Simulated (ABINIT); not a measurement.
# Quasiparticle gap of SnS2 (P-3m1) in ABINIT, part 3 of 3

Aim: the G0W0 gap of SnS2 (P-3m1) on PBE, step by step.

ABINIT 10.8.3; PBE and many-body steps on it, plane waves. Known limits of the many-body steps: not at the basis limit; no spin-orbit coupling; coarse k mesh.

So far. Step 3 (Bands along the symmetry lines): The gap is 1.375 eV, −0.072 eV from the run before at this level. Step 4 (Empty states on the mesh, 3×3×2 mesh, 139 bands): On this mesh the gap is 1.875 eV. The earlier step found 1.447 eV, so this mesh misses an edge.

## Step 5: Screening, 3×3×2 mesh, 127 bands, screening to 136.1 eV

The RPA dielectric matrix is built and inverted for each q.

This step: RPA screening on PBE, plane waves, norm-conserving pseudopotentials.

run.abi reads:

```
acell 3*1.0 Angstrom
rprim 
  3.645599877581 0.000000028408 0.000000000000
  -1.822799963392 3.157182091815 0.000000000000
  0.000000000000 0.000000000000 5.893400000000
ntypat 2
znucl 50 16
natom 3
typat 1 2 2
xred 
  0.000000000000 0.000000000000 0.000000000000
  0.333333333333 0.666666666667 0.252321583226
  0.666666666667 0.333333333333 0.747678416774
pp_dirpath "pseudos"
pseudos "Sn.upf, S.upf"
ecut 38
ngkpt 3 3 2
nshiftk 1
shiftk 0 0 0
kptopt 1
chksymbreak 0
istwfk *1
occopt 1
irdwfk 1
optdriver 3
nband 127
ecuteps 5
inclvkb 2
awtr 1
symchi 1
indata_prefix "in"
outdata_prefix "out"
tmpdata_prefix "tmp"
```

On the command line:

```console
> OMP_NUM_THREADS=1 mpirun -n 4 abinit run.abi > log
```

Numbers of over 12 decimals in the logs are rounded to 6 here.

Log:

```text
.Version 10.8.3 of ABINIT. v10.8.2 released Aug 2026.

 Symmetries : space group P-3 m 1 (#164); Bravais hP (primitive hexag.)
[... echo of the input left out ...]
== DATASET  1 ==================================================================
-   mpi_nproc: 4, omp_nthreads: 1 (-1 if OMP is not activated)

--- !DatasetInfo
iteration_state: {dtset: 1, }
dimensions: {natom: 3, nkpt: 6, mband: 127, nsppol: 1, nspinor: 1, nspden: 1, mpw: 5179, }
cutoff_energies: {ecut:  38.0, pawecutdg:  -1.0, }
electrons: {nelect:   3.40000000E+01, charge:   0.00000000E+00, occopt:   1.00000000E+00, tsmear:   1.00000000E-02, }

 SCREENING: Calculation of the susceptibility and dielectric matrices

 Based on a program developped by R.W. Godby, V. Olevano, G. Onida, and L. Reining.
 Incorporated in ABINIT by V. Olevano, G.-M. Rignanese, and M. Torrent.
.Using double precision arithmetic ; gwpc =  8

[... cell and pseudopotentials left out ...]
--------------------------------------------------------------------------------

 ==== K-mesh for the wavefunctions ====
 Number of points in the irreducible wedge :     6
[... list of points left out ...]
 Together with 12 symmetry operations and time-reversal symmetry
 yields    18 points in the full Brillouin Zone.

 ==== Q-mesh for the screening function ====
 Number of points in the irreducible wedge :     6
[... list of points left out ...]
 Together with 12 symmetry operations and time-reversal symmetry
 yields    18 points in the full Brillouin Zone.

 setmesh: FFT mesh size selected  =    24x   24x   45
          total number of points  =        25920

 vcoul_init : cutoff-mode = AUXILIARY_FUNCTION
 q-points for optical limit:   1
     1)      0.000010    0.000020    0.000030

- screening: taking advantage of time-reversal symmetry
- Maximum band index for partially occupied states nbvw = 17
- Remaining bands to be divided among processors   nbcw = 110
- Number of bands treated by each node ~27

 Number of electrons calculated from density =   34.0000; Expected =   34.0000
 average of density, n =  0.074276
 r_s =    1.4758
 omega_plasma =   26.2893 [eV]

 calculating chi0 at frequencies [eV] :
  1    0.000000E+00    0.000000E+00
  2    0.000000E+00    2.628933E+01

--------------------------------------------------------------------------------
  q-point number  1        q = ( 0.000000, 0.000000, 0.000000) [r.l.u.]
--------------------------------------------------------------------------------
[... chi0 elements left out ...]
 For q-point:  0.000010 0.000020 0.000030
  dielectric constant =  11.3926
  dielectric constant without local fields =  13.2681

  Average fulfillment of the sum rule on Im[epsilon] for q-point    1 :     64.32  [%]
[... wings left out ...]
  q-point number  2        q = ( 0.333333, 0.000000, 0.000000) [r.l.u.]
--------------------------------------------------------------------------------
[... chi0 elements left out ...]
  Average fulfillment of the sum rule on Im[epsilon] for q-point    2 :     68.91  [%]

 [... 4 further q-points ...]
```

Wall time 25 s (4 MPI ranks of Intel Xeon Platinum 8488C (Sapphire Rapids), shared host); peak memory 0.83 GiB.

This step gave:

| Property | Result |
| --- | --- |
| ε∞ with local fields, on this mesh, along the program's q direction | 11.39 |
| the same without local fields | 13.27 |
| plasma frequency | 26.29 eV |
| plane waves in the screening matrix | 251 |

Local fields lower ε∞ by 14 %. On a Γ-centred mesh this coarse the value itself is usually too large, while a short band sum pulls it down.

## Step 6: Self-energy, 3×3×2 mesh, 127 bands, screening to 136.1 eV

The self-energy is evaluated for the states that the input lists, and the levels follow from it, in one-shot runs by the linearised quasiparticle equation.

This step: G0W0 on PBE, plane waves, norm-conserving pseudopotentials.

Edit run.abi of step 5 so:

```diff
@@ -24,8 +24,17 @@
 irdwfk 1
-optdriver 3
+optdriver 4
 nband 127
+gwcalctyp 0
+ecutsigx 38
+symsigma 1
+nkptgw 2
+kptgw 
+  0.0000000000 0.0000000000 0.0000000000
+  0.3333333333 0.0000000000 0.5000000000
+bdgw 
+  15 19
+  16 19
 ecuteps 5
-inclvkb 2
-awtr 1
-symchi 1
+irdscr 1
+ppmodel 1
 indata_prefix "in"
```

Log:

```text
.Version 10.8.3 of ABINIT. v10.8.2 released Aug 2026.

 Symmetries : space group P-3 m 1 (#164); Bravais hP (primitive hexag.)
[... echo of the input left out ...]
== DATASET  1 ==================================================================
-   mpi_nproc: 4, omp_nthreads: 1 (-1 if OMP is not activated)

--- !DatasetInfo
iteration_state: {dtset: 1, }
dimensions: {natom: 3, nkpt: 6, mband: 127, nsppol: 1, nspinor: 1, nspden: 1, mpw: 5179, }
cutoff_energies: {ecut:  38.0, pawecutdg:  -1.0, }
electrons: {nelect:   3.40000000E+01, charge:   0.00000000E+00, occopt:   1.00000000E+00, tsmear:   1.00000000E-02, }

 SIGMA: Calculation of the GW corrections

 Based on a program developped by R.W. Godby, V. Olevano, G. Onida, and L. Reining.
 Incorporated in ABINIT by V. Olevano, G.-M. Rignanese, and M. Torrent.
.Using double precision arithmetic ; gwpc =  8

[... cell and pseudopotentials left out ...]
--------------------------------------------------------------------------------

 ==== K-mesh for the wavefunctions ====
 Number of points in the irreducible wedge :     6
[... list of points left out ...]
 Together with 12 symmetry operations and time-reversal symmetry
 yields    18 points in the full Brillouin Zone.

 ==== Q-mesh for screening function ====
 Number of points in the irreducible wedge :     6
[... list of points left out ...]
 Together with 12 symmetry operations and time-reversal symmetry
 yields    18 points in the full Brillouin Zone.

 vcoul_init : cutoff-mode = AUXILIARY_FUNCTION
 q-points for optical limit:   1
     1)      0.000010    0.000020    0.000030
 setmesh: FFT mesh size selected  =    36x   36x   64
          total number of points  =        82944

 Number of electrons calculated from density =   34.0000; Expected =   34.0000
 average of density, n =  0.074276
 r_s =    1.4758
 omega_plasma =   26.2893 [eV]

 === KS Band Gaps ===
  >>>> For spin  1
   Minimum direct gap =   1.9244 [eV], located at k-point      :   0.0000  0.0000  0.0000
   Fundamental gap    =   1.8749 [eV], Top of valence bands at :   0.0000  0.0000  0.0000
                                       Bottom of conduction at :   0.3333  0.0000  0.5000
 SIGMA fundamental parameters:
 PLASMON POLE MODEL  1
 number of plane-waves for SigmaX                 5179
 number of plane-waves for SigmaC and W            251
 number of plane-waves for wavefunctions          5179
 number of bands                                   127
 number of independent spin polarizations            1
 number of spinorial components                      1
 number of k-points in IBZ                           6
 number of q-points in IBZ                           6
 number of symmetry operations                      12
 number of k-points in BZ                           18
 number of q-points in BZ                           18
 number of frequencies for dSigma/dE                 9
 frequency step for dSigma/dE [eV]                0.25
 number of omega for Sigma on real axis              0
 max omega for Sigma on real axis  [eV]           0.00
 zcut for avoiding poles [eV]                     0.10

 EPSILON^-1 parameters (SCR file):
 dimension of the eps^-1 matrix on file            251
 dimension of the eps^-1 matrix used               251
 number of plane-waves for wavefunctions          5179
 number of bands                                   127
 number of q-points in IBZ                           6
 number of frequencies                               2
 number of real frequencies                          1
 number of imag frequencies                          1

 matrix elements of self-energy operator (all in [eV])

 Perturbative Calculation

--- !SelfEnergy_ee
iteration_state: {dtset: 1, }
kpoint     : [   0.000,    0.000,    0.000, ]
spin       : 1
KS_gap     :    1.924
QP_gap     :    2.811
Delta_QP_KS:    0.886
data: !SigmaeeData |
     Band     E0 <VxcDFT>   SigX SigC(E0)      Z dSigC/dE  Sig(E)    E-E0       E
       15   4.423 -13.638 -16.286   2.160   0.769  -0.301 -14.013  -0.375   4.048
       16   4.423 -13.638 -16.286   2.160   0.769  -0.301 -14.013  -0.375   4.048
       17   4.746 -13.501 -16.066   2.058   0.771  -0.297 -13.892  -0.391   4.355
       18   6.671 -13.073  -8.876  -3.576   0.797  -0.255 -12.578   0.495   7.166
       19   8.466 -10.905  -6.205  -4.203   0.808  -0.237 -10.504   0.402   8.868

--- !SelfEnergy_ee
iteration_state: {dtset: 1, }
kpoint     : [   0.333,    0.000,    0.500, ]
spin       : 1
KS_gap     :    2.377
QP_gap     :    3.259
Delta_QP_KS:    0.882
data: !SigmaeeData |
     Band     E0 <VxcDFT>   SigX SigC(E0)      Z dSigC/dE  Sig(E)    E-E0       E
       16   3.696 -12.715 -15.586   2.266   0.772  -0.296 -13.182  -0.467   3.230
       17   4.244 -13.339 -16.038   2.171   0.769  -0.300 -13.745  -0.406   3.838
       18   6.621 -12.867  -8.978  -3.291   0.795  -0.258 -12.391   0.476   7.097
       19   9.731 -11.008  -6.284  -4.248   0.801  -0.248 -10.627   0.382  10.113

== END DATASET(S) ==============================================================
================================================================================

 -outvars: echo values of variables after computation  --------
           etotal      0.0000000000E+00
            nband         127
             nkpt           6
          spgroup         164
 [... the other variables as echoed above ...]

 Calculation completed.
```

Elapsed: 10 s, on 4 MPI ranks; peak memory 0.8 GiB.

Numbers from this step:

| Quantity | Value |
| --- | --- |
| G0W0 gap on the points computed | 2.742 eV |
| starting gap on the mesh | 1.875 eV |
| k of the valence top | 0, 0, 0 |
| k of the conduction bottom | 0.3333, 0, 0.5 |
| Z at the valence top | 0.771 |
| Z at the conduction bottom | 0.795 |
| least direct G0W0 gap on the computed points | 2.811 eV |

The gap on the mesh goes from 1.87 eV to 2.74 eV, a correction of +0.87 eV. The start differs from the 1.45 eV found before because the two sample other k points.

Limits: finite bands, cutoff and mesh; no spin-orbit coupling; coarse k mesh. v1 is the top filled band, c1 the lowest empty one. Levels before and after the correction, in eV, zero at the valence-band top of each column:

```
           conduction bottom  valence top
Kohn-Sham               1.87         0.00
     G0W0               2.74         0.00
```

```
                      level  energy (eV)
Kohn-Sham           Γ v3-v2       -0.323
Kohn-Sham              Γ v1        0.000
Kohn-Sham              Γ c1        1.924
Kohn-Sham              Γ c2        3.720
Kohn-Sham  (0.333 0 0.5) v2       -1.050
Kohn-Sham  (0.333 0 0.5) v1       -0.502
Kohn-Sham  (0.333 0 0.5) c1        1.875
Kohn-Sham  (0.333 0 0.5) c2        4.985
     G0W0           Γ v3-v2       -0.307
     G0W0              Γ v1        0.000
     G0W0              Γ c1        2.811
     G0W0              Γ c2        4.513
     G0W0  (0.333 0 0.5) v2       -1.125
     G0W0  (0.333 0 0.5) v1       -0.517
     G0W0  (0.333 0 0.5) c1        2.742
     G0W0  (0.333 0 0.5) c2        5.758
```

## Step 7: Where the time went

Times are wall times on 4 MPI ranks of Intel Xeon Platinum 8488C (Sapphire Rapids), shared host, good to a factor of about two.

```
                          step  time  share  memory (GiB)
                  ground state  26 s   17 %          0.39
bands along the symmetry lines  37 s   24 %          0.44
      empty states on the mesh  54 s   36 %          0.39
                     screening  25 s   16 %          0.83
                   self-energy  10 s    7 %           0.8
```

## Step 8: Results

```yaml
pbe_gap: 1.38 eV, indirect
g0w0_gap_on_the_mesh: 2.74 eV
g0w0_gap_over_the_zone_rigid_shift: 2.24 eV
gw_settings: 3×3×2 mesh, 127 bands, screening to 136.1 eV, Godby-Needs plasmon pole
known_limits: not at the basis limit; no spin-orbit coupling; coarse k mesh
```

In words: G0W0 moves the gap on the mesh from 1.87 eV to 2.74 eV (+0.87 eV), with Z of 0.77 and 0.80 at the edges. The mesh misses the band edges by 0.50 eV in all; a rigid shift gives 2.24 eV for the zone. Local fields lower the RPA ε∞ on this mesh from 13.27 to 11.39; a Γ-centred mesh this coarse tends to raise both, most where the direct gap is narrow, while a short band sum lowers them. Only 2 of the mesh's irreducible points were corrected, so a valley elsewhere could overtake. Bands and cutoff are finite, so the gap is not at the basis limit. The miss can reach some tenths of an eV and take either sign; the mesh is an error of its own. In the G0W0 run levels were corrected at 2 k points alone, so a gap called «on the mesh» is the least over those, and an edge elsewhere would be missed. A denser mesh or path gives a starting gap of 1.38 eV: the GW mesh misses a band edge, so its gaps are not the fundamental one. The 3×3×2 mesh is coarse for this cell, which bears on the long-range parts of exchange and screening. The many-body steps are scalar-relativistic: spin-orbit coupling is not in them.

[Paths, hosts, dates, memory and timing lines, banners, echoed tables and standing remarks are left out of the program output.]

[Logs are printed without paths, hosts, clocks, repeated set-up lines and the standing remarks that a program may print on its own settings, such as how far it seeks lower states.]

[Runs of the session that timed out or met a known fault of the program may be left out.]

[Hosts, paths, dates, database ids (printed as entryN), source tags and the programs' standing remarks are cut or masked in the printed files.]

[G0W0 gaps are taken among the corrected bands and points alone; a level outside them can change the order at an edge.]

[Where the unnamed code stands beside ABINIT at settings called matched, ABINIT's density can come from a denser mesh and the files from another edition; pairs whose starting gaps differed by over 0.03 eV were left out, so agreement reads better than it is.]
